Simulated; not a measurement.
## CaO (Fm-3m): In_Ca, q = +1

Wanted: the geometry of In_Ca at charge +1 in CaO (Fm-3m), and the states that it brings. We take a cell of 54 host atoms with 1 Ca taken out and 1 In put in.

Calculated with an electronic-structure code; plane-wave PAW DFT, r2SCAN; relaxation and single points of a defect supercell at fixed charge in a uniform background.

**1. Set-up**

The cell holds 54 atoms: 26 Ca, 27 O and 1 In. Cell: a = 10.173 Å, b = 10.173 Å, c = 10.173 Å, α = 60.0°, β = 60.0°, γ = 60.0°. It derives from CaO (space group Fm-3m). Nearest the centre at fractional (0.667, 0.667, 0.333): In51 at 0.00 Å, O28 at 2.40 Å, O44 at 2.40 Å, O32 at 2.40 Å, O34 at 2.40 Å, O46 at 2.40 Å, O50 at 2.40 Å, Ca21 at 3.39 Å. The cell carries charge +1.

As a file:

```xyz
54
Lattice="0.0000 7.1931 7.1931 7.1931 0.0000 7.1931 7.1931 7.1931 0.0000" Properties=species:S:1:pos:R:3 pbc="T T T"
Ca    0.0000    0.0000    0.0000
O     2.3977    2.3977    2.3977
Ca    2.3977    2.3977    0.0000
O     4.7954    4.7954    2.3977
Ca    4.7954    4.7954    0.0000
O     7.1931    7.1931    2.3977
Ca    2.3977    0.0000    2.3977
O     4.7954    2.3977    4.7954
Ca    4.7954    2.3977    2.3977
O     7.1931    4.7954    4.7954
Ca    7.1931    4.7954    2.3977
O     9.5908    7.1931    4.7954
Ca    4.7954    0.0000    4.7954
O     7.1931    2.3977    7.1931
Ca    7.1931    2.3977    4.7954
O     9.5908    4.7954    7.1931
Ca    9.5908    4.7954    4.7954
O    11.9885    7.1931    7.1931
Ca    0.0000    2.3977    2.3977
O     2.3977    4.7954    4.7954
Ca    2.3977    4.7954    2.3977
O     4.7954    7.1931    4.7954
Ca    4.7954    7.1931    2.3977
O     7.1931    9.5908    4.7954
Ca    2.3977    2.3977    4.7954
O     4.7954    4.7954    7.1931
Ca    4.7954    4.7954    4.7954
O     7.1931    7.1931    7.1931
Ca    7.1931    7.1931    4.7954
O     9.5908    9.5908    7.1931
Ca    4.7954    2.3977    7.1931
O     7.1931    4.7954    9.5908
Ca    7.1931    4.7954    7.1931
O     9.5908    7.1931    9.5908
Ca    9.5908    7.1931    7.1931
O    11.9885    9.5908    9.5908
Ca    0.0000    4.7954    4.7954
O     2.3977    7.1931    7.1931
Ca    2.3977    7.1931    4.7954
O     4.7954    9.5908    7.1931
Ca    4.7954    9.5908    4.7954
O     7.1931   11.9885    7.1931
Ca    2.3977    4.7954    7.1931
O     4.7954    7.1931    9.5908
Ca    4.7954    7.1931    7.1931
O     7.1931    9.5908    9.5908
Ca    7.1931    9.5908    7.1931
O     9.5908   11.9885    9.5908
Ca    4.7954    4.7954    9.5908
O     7.1931    7.1931   11.9885
In    7.1931    7.1931    9.5908
O     9.5908    9.5908   11.9885
Ca    9.5908    9.5908    9.5908
O    11.9885   11.9885   11.9885
```

Screening for the image-charge correction: ε∞ = 3.85, ε0 = 16.67, computed on the host (DFPT, PBEsol, on the r2SCAN cell), and a cell off the functional's own equilibrium shifts the ionic part.

The cell's shortest repeat is 10.2 Å.

**2. Relaxing the atoms, r2SCAN**

Each atom starts 0.05 Å or so off its site in a random direction: a symmetric start keeps its symmetry, and would miss off-centre moves and Jahn–Teller distortions. Forces are taken at one point at (¼, ¼, ¼). The cell holds 1 electron fewer than the neutral one, with a uniform background that keeps it neutral on the whole.

qp1.relax/input.yaml

```yaml
crystal:
  lattice:
    - [0.0, 2.39769239, 2.39769239]
    - [2.39769239, 0.0, 2.39769239]
    - [2.39769239, 2.39769239, 0.0]
  atoms:
    - { symbol: Ca, position: [0.0, 0.0, 0.0] }
    - { symbol: O, position: [0.5, 0.5, 0.5] }
  supercell: [3, 3, 3]
  defects: [{ substitution: { at: 50, symbol: In } }]
total_charge: 1
basis:
  ecutwfc: 500
  xc_grid: 2
hamiltonian:
  xc: r2scan
  pseudopotentials: { kind: paw, paw: { folder: soft_1 } }
kpoints:
  mp_grid: { grid: [1, 1, 1], shift: [0.25, 0.25, 0.25] }
scf:
  occupations: { method: fixed }
  max_iter: 80
output:
  forces: true
  charged_corrections: { epsilon: 3.85, static_epsilon: 16.67 }
relax:
  f_tol: 0.02
  max_steps: 80
  random_displacement: { amplitude: 0.05, seed: 8030 }
checkpoint:
  write: "../qp1.relax.run"
  compress: false
  write_wavefunctions: true
  write_every: 100000
```

Launch:

```
> dft run input.yaml --threads 4 --pin off --max-ram 7536MiB --backend cpu --events-out ev --progress --plain --runs-dir out
```

Numbers of over 12 decimals in the logs are rounded to 6 here.

Log:

```text
[... repeated set-up lines and file paths are left out, and long positions are rounded to six places ...]
Engine: dft, aarch64-unknown-linux-gnu
Pseudopotentials: kind: paw
Pseudopotential: Ca, paw, valence charge 10, recommended cutoff 500 eV (meta_gga), soft_1/Ca.paw
Pseudopotential: O, paw, valence charge 6, recommended cutoff 500 eV (meta_gga), soft_1/O.paw
Pseudopotential: In, paw, valence charge 13, recommended cutoff 500 eV (meta_gga), soft_1/In.paw
Functional definition: r2SCAN
  parameter k0 = 0.174
  parameter k1 = 0.065
  parameter a1 = 4.9479
  exchange = r2scan_x(k0 = k0, k1 = k1, a1 = a1)
  correlation = r2scan_c
Crystal: 54 atoms, lattice volume = 744.345 Å³
Basis set: ecut = 500 eV, 18883 PW (Γ), exchange–correlation on 150×150×150 points (8 copies of the dense FFT grid, shifted against one another)
Bands: 271, of which v1, the nominal top of the filled ones, is band 217 counted from 1 (216 counted from 0)
Symmetry: 1 space group operations
k-points: 1
Non-local potential: Ca, projectors of the file, l = 0: 3, l = 1: 2, l = 2: 2
Non-local potential: O, projectors of the file, l = 0: 2, l = 1: 2, l = 2: 1
Non-local potential: In, projectors of the file, l = 0: 2, l = 1: 2, l = 2: 2, l = 3: 1
PAW form: soft (Blöchl's): semilocal exchange-correlation on the pseudo side does not see the compensation charge
PAW frozen core: Ca, regenerated for the run's functional (the file was generated under x = pbe(κ = 0.804, μ = 0.219515), c = pbe(β = 0.066725))
PAW frozen core: O, regenerated for the run's functional (the file was generated under x = pbe(κ = 0.804, μ = 0.219515), c = pbe(β = 0.066725))
PAW frozen core: In, regenerated for the run's functional (the file was generated under x = pbe(κ = 0.804, μ = 0.219515), c = pbe(β = 0.066725))
PAW one-centre angular grid: Ca, 302 points (default); XC on 160 Gauss nodes
PAW one-centre angular grid: O, 302 points (default); XC on 160 Gauss nodes
PAW one-centre angular grid: In, 590 points (default); XC on 160 Gauss nodes
Initial density: superposition of atomic densities (chi_scale 0.1, normalization cell, long waves kept (reshape's long-wave potential 0.13 eV rms))
Initial wavefunctions: pseudopotential atomic-orbital guess
Functional: x = r2scan, c = r2scan; τ floored in thin density (d = 2e-4 eV/Å³)
SCF iter   1: F=—  HF=-68443.070152 eV  |F-HF|=—  |Δ(HF+E_count)|=         —  Δρ=8.56e-2  dr2=5.62e1  dr2_τ=1.23e0  ethr=3.10e-3  ⟨swp⟩=5.0  Hψ=834  notcnv=0  defer=54
preconditioner: auto → Resta (q_TF=auto, 2.494 Å⁻¹)  ε∞=3.1  [insulator: Δε(μ)=3.007 eV  Ē_g=18.174 eV  n_scr=180 (ndim 8)  ℏωp=26.6 eV  f_vac=0.000  ε∞_Penn≈3.1]
SCF iter   2: F=—  HF=-68435.684018 eV  |F-HF|=—  |Δ(HF+E_count)|=    7.39e0  Δρ=3.61e-2  dr2=1.21e1  dr2_τ=1.40e0  ethr=3.10e-3  ⟨swp⟩=4.0  Hψ=812  notcnv=0  defer=52
SCF iter   3: F=—  HF=-68435.055246 eV  |F-HF|=—  |Δ(HF+E_count)|=   6.29e-1  Δρ=1.81e-2  dr2=2.46e0  dr2_τ=2.24e-1  ethr=2.79e-3  ⟨swp⟩=5.0  Hψ=418  notcnv=0  defer=50
SCF iter   4: F=—  HF=-68435.672064 eV  |F-HF|=—  |Δ(HF+E_count)|=   6.17e-1  Δρ=4.85e-3  dr2=1.40e-1  dr2_τ=1.19e-2  ethr=5.68e-4  ⟨swp⟩=4.0  Hψ=514  notcnv=0  defer=51
SCF iter   5: F=—  HF=-68435.725463 eV  |F-HF|=—  |Δ(HF+E_count)|=   5.34e-2  Δρ=1.52e-3  dr2=1.51e-2  dr2_τ=1.67e-3  ethr=3.22e-5  ⟨swp⟩=5.0  Hψ=342  notcnv=0  defer=52
SCF iter   6: F=—  HF=-68435.724851 eV  |F-HF|=—  |Δ(HF+E_count)|=   6.12e-4  Δρ=7.20e-4  dr2=3.20e-3  dr2_τ=3.87e-4  ethr=3.48e-6  ⟨swp⟩=3.0  Hψ=338  notcnv=0  defer=52
SCF iter   7: F=—  HF=-68435.726344 eV  |F-HF|=—  |Δ(HF+E_count)|=   1.49e-3  Δρ=1.51e-4  dr2=1.09e-4  dr2_τ=1.50e-5  ethr=7.36e-7  ⟨swp⟩=2.0  Hψ=386  notcnv=0  defer=52
SCF iter   8: F=—  HF=-68435.726406 eV  |F-HF|=—  |Δ(HF+E_count)|=   6.18e-5  Δρ=8.01e-5  dr2=3.71e-5  dr2_τ=4.65e-6  ethr=2.51e-8  ⟨swp⟩=2.0  Hψ=335  notcnv=0  defer=52
SCF iter   9: F=-68435.726401 eV  HF=-68435.726401 eV  |F-HF|=5.39e-7  |Δ(HF+E_count)|=   4.40e-6  Δρ=2.08e-5  dr2=2.00e-6  dr2_τ=3.06e-7  ethr=2.30e-9  ⟨swp⟩=2.0  Hψ=827  notcnv=0
SCF 1 converged in 9 iterations: F = -68435.726401 eV  dr2 = 2.00e-6
  greatest PAW one-centre occupation: 0.995 electrons in one spin orbital (limit 2), on the Ca atom at site 52 (counted from 0), in its partial waves of l = 0
relax step   1: F+E_penalty+E_count = -68435.72640072 eV  Δ(F+E_penalty+E_count) = +0.000e0 eV  max|allowed force component| = 1.608e0 eV/Å  Δτ_max = 0.0000 Å  (9 SCF iters, dr2 threshold 1.00e-5 eV, accepted)
[... the SCF cycles and remarks between the steps are left out from here to the last step ...]
relax step   2: F+E_penalty+E_count = -68436.12386790 eV  Δ(F+E_penalty+E_count) = -3.975e-1 eV  max|allowed force component| = 1.045e0 eV/Å  Δτ_max = 0.1947 Å  (7 SCF iters, dr2 threshold 1.00e-4 eV, accepted)
relax step   3: F+E_penalty+E_count = -68436.83269827 eV  Δ(F+E_penalty+E_count) = -7.088e-1 eV  max|allowed force component| = 8.600e-2 eV/Å  Δτ_max = 0.0950 Å  (6 SCF iters, dr2 threshold 6.83e-5 eV, accepted)
relax step   4: F+E_penalty+E_count = -68436.83525690 eV  Δ(F+E_penalty+E_count) = -2.559e-3 eV  max|allowed force component| = 7.062e-3 eV/Å  Δτ_max = 0.0086 Å  (6 SCF iters, dr2 threshold 4.62e-7 eV, accepted)
iter 1 solved again at ethr=2.76e-11 eV; its pass at ethr=3.10e-3 eV (dr2=1.20e-7 eV) is discarded
SCF iter   1: F=—  HF=-68436.835257 eV  |F-HF|=—  |Δ(HF+E_count)|=         —  Δρ=4.95e-6  dr2=1.21e-7  dr2_τ=1.77e-8  ethr=2.76e-11  ⟨swp⟩=1.0  Hψ=662  notcnv=0  defer=47
SCF iter   2: F=-68436.835257 eV  HF=-68436.835257 eV  |F-HF|=9.58e-9  |Δ(HF+E_count)|=   5.89e-9  Δρ=2.04e-6  dr2=1.70e-8  dr2_τ=4.82e-9  ethr=2.30e-11  ⟨swp⟩=2.0  Hψ=693  notcnv=0
SCF 5 converged in 2 iterations: F = -68436.835257 eV  dr2 = 1.70e-8
relax step   5: F+E_penalty+E_count = -68436.83525695 eV  Δ(F+E_penalty+E_count) = -5.013e-8 eV  max|allowed force component| = 7.021e-3 eV/Å  Δτ_max = 0.0000 Å  (2 SCF iters, accepted)
NSCF: frozen V_eff on 1 k-points
the band table was solved once a step of the walk had ended and its energy, with any forces and stress, was formed, with the checks that follow a solve (1242 applications of the Hamiltonian). They found nothing against the state; [...]
iter 1 solved again at ethr=3.93e-12 eV; its pass at ethr=3.10e-3 eV (dr2=1.71e-8 eV) is discarded
SCF iter   1: F=—  HF=-68436.835257 eV  |F-HF|=—  |Δ(HF+E_count)|=         —  Δρ=2.04e-6  dr2=1.69e-8  dr2_τ=4.82e-9  ethr=3.93e-12  ⟨swp⟩=1.0  Hψ=753  notcnv=0
SCF iter   2: F=-68436.835257 eV  HF=-68436.835257 eV  |F-HF|=4.79e-9  |Δ(HF+E_count)|=   8.22e-9  Δρ=1.13e-6  dr2=5.86e-9  dr2_τ=8.12e-10  ethr=3.90e-12  ⟨swp⟩=3.0  Hψ=573  notcnv=0
SCF 6 converged in 2 iterations: F = -68436.835257 eV  dr2 = 5.86e-9
NSCF: frozen V_eff on 1 k-points
the band table was solved once a step of the walk had ended and its energy, with any forces and stress, was formed, with the checks that follow a solve (876 applications of the Hamiltonian). They found nothing against the state; [...]
SCF converged after 2 iterations
Free energy (F): -68436.835257 eV
Harris-Foulkes:  -68436.835257 eV  (|F-HF|=4.79e-9)
Internal energy: -68436.835257 eV  (E = F + TS)
E sigma→0 (E₀):  -68436.835257 eV
Fermi energy:    7.440082 eV
--- Per-component energies (eV) ---
  E_band       = -2937.731009
  E_kinetic    = 11466.362720
  E_local      = -24364.241521  (includes V_loc(G=0)·N_el)
  E_nonlocal   = 4052.854216
  E_hartree    = 8172.793704
  E_xc         = -5395.688631
  E_vxc        = -7591.377086  (∫ρ·V_xc dr)
  E_paw        = -31333.991597  (= ΣΔE_a)
  E_vpaw       = -3314.123683  (= ΣTr[D̂ρ^β])
  E_aug_tail   = 0.007173  (compensation charges beyond the density's cutoff)
  E_vtau       = 467.200163  (kinetic-family band-sum trace: ∫τ·v_τ [+ j·A + Jᵃ·Aᵃ] dr)
  E_ewald      = -31029.297157
  E_core_change = -5.634165  (= ΣΔE_core)
  E_smearing   = -0.000000  (= −TS)
  E_closure    = -0.000000  (closes the sum)
  E_deformation_potential = 19.295120  (in the stress; not in F)
  Σ components = -68436.835257   (vs F -68436.835257, Δ=0.00e0)
--- Forces (eV/Å), atoms counted from 1 ---
  atom   1  Ca     0.00174712     0.00274211    -0.00058479
  atom   2  O      0.00004931    -0.00083334    -0.00054923
  [... 25 atoms left out ...]
  atom  28  O      0.00262089     0.00318588     0.00575129
  [... 3 atoms left out ...]
  atom  32  O      0.00718363     0.00489833     0.00288098
  atom  33  Ca     0.00152569     0.00264852     0.00104503
  atom  34  O     -0.00391128    -0.00525412    -0.00151058
  atom  35  Ca    -0.00055988     0.00230099     0.00179322
  [... 8 atoms left out ...]
  atom  44  O      0.00604890     0.00623791     0.00048642
  atom  45  Ca     0.00245543     0.00189565     0.00083451
  atom  46  O     -0.00485418    -0.00626970    -0.00379499
  [... 3 atoms left out ...]
  atom  50  O     -0.00014747    -0.00256296    -0.00592737
  atom  51  In    -0.00009047     0.00014917     0.00099786
  [... 3 atoms left out ...]
  max |Σ_I F_I| component: 7.67e-2 eV/Å
--- Charged-cell corrections in eV (Makov–Payne, q = +1.000 e, ε = 16.670) ---
  F (periodic)     = -68436.835257  (uncorrected; the corrections below are reported, never added to it)
  E_corr1          = +0.137647  (monopole, q²α_M/2εL)
  F Makov-Payne    = -68436.697610  (F + E_corr1; no measured alignment; for a localised charge, not one spread in a band: unchecked)
  no potential alignment in this run, which stands beside a crystal: run the host's input off dft write-host-input, and read the two finished runs by dft place-levels (neither reads a slab, a wire or a sheet, whose cell leaves a vacuum)
--- Band table (eV) ---
  k-point 0: bands = ["-31.5857", "-31.5485", "-31.5463", "-31.5462", [... 263 left out ...] "15.8149", "15.9671", "15.9674", "15.9835"]
--- Relaxed structure (5 steps of the walk, 5 accepted, 0 SCFs on fresh bases) ---
  F+E_penalty+E_count = -68436.83525695 eV   max|allowed force component| = 7.021e-3 eV/Å
  atoms:
    - { symbol: Ca, position: [0.000336, 0.000826, -4.2622429458059256e-5] }
    - { symbol: O, position: [0.166507, 0.166953, 0.166672] }
    [... 25 atoms left out ...]
    - { symbol: O, position: [0.508011, 0.508460, 0.492272] }
    [... 3 atoms left out ...]
    - { symbol: O, position: [0.508061, 0.825147, 0.175498] }
    - { symbol: Ca, position: [0.332469, 0.666872, 0.333909] }
    - { symbol: O, position: [0.508215, 0.825311, 0.492434] }
    - { symbol: Ca, position: [0.332474, 0.666915, 0.667943] }
    [... 8 atoms left out ...]
    - { symbol: O, position: [0.824760, 0.508509, 0.175459] }
    - { symbol: Ca, position: [0.666413, 0.332944, 0.333911] }
    - { symbol: O, position: [0.824912, 0.508653, 0.492447] }
    [... 3 atoms left out ...]
    - { symbol: O, position: [0.824951, 0.825353, 0.175656] }
    - { symbol: In, position: [0.666465, 0.666897, 0.333973] }
    [... 3 atoms left out ...]
```

Wall time 88 s (4 threads of Arm Neoverse V1, shared host); peak memory 1.9 GiB; 5.6 min of CPU time.

Relaxation path:

| step | energy less that of the first step (eV) | largest force component (eV/Å) |
| --- | --- | --- |
| 1 | 0.0000 | 1.6081 |
| 2 | -0.3975 | 1.0453 |
| 3 | -1.1063 | 0.0860 |
| 4 | -1.1089 | 0.0071 |
| 5 | -1.1089 | 0.0070 |

The atoms that moved most (Å, from the sites as typed, ahead of the random displacement, the mean shift of all atoms taken out):

| atom | dx | dy | dz | length |
| --- | --- | --- | --- | --- |
| O34 | -0.118 | 0.002 | 0.001 | 0.118 |
| O32 | -0.002 | 0.118 | -0.001 | 0.118 |
| O28 | -0.001 | -0.001 | 0.118 | 0.118 |
| O44 | 0.118 | -0.002 | -0.001 | 0.118 |
| O50 | 0.001 | 0.001 | -0.118 | 0.118 |
| O46 | 0.002 | -0.118 | 0.001 | 0.118 |
| O40 | 0.005 | -0.005 | 0.006 | 0.009 |
| O20 | -0.005 | 0.005 | -0.005 | 0.009 |

The largest force component ends at 0.0070 eV/Å, within the tolerance of 0.02 eV/Å. The energy fell by 1.11 eV, counted from the randomly displaced start.

Neighbours of In51 at the end:

| atom | distance (Å) |
| --- | --- |
| O34 | 2.279 |
| O32 | 2.279 |
| O28 | 2.279 |
| O44 | 2.280 |
| O46 | 2.280 |
| O50 | 2.280 |
| Ca47 | 3.397 |
| Ca37 | 3.397 |
| Ca35 | 3.397 |
| Ca9 | 3.397 |
| Ca13 | 3.398 |
| Ca21 | 3.398 |
| Ca45 | 3.398 |
| Ca39 | 3.398 |
| Ca53 | 3.398 |
| Ca33 | 3.398 |

[end of part 1 of 2]

[Logs are printed without paths, hosts, clocks, repeated set-up lines and the standing remarks that a program may print on its own settings, such as how far it seeks lower states.]

[Hosts, paths, dates, database ids (printed as entryN), source tags and the programs' standing remarks are cut or masked in the printed files.]

[A defect's name tells the site on which it was built; relaxed atoms can leave that site.]

[For some hosts the program warned that the k-mesh of the response run may be too coarse for force constants and the static dielectric constant; such warnings are not shown here.]
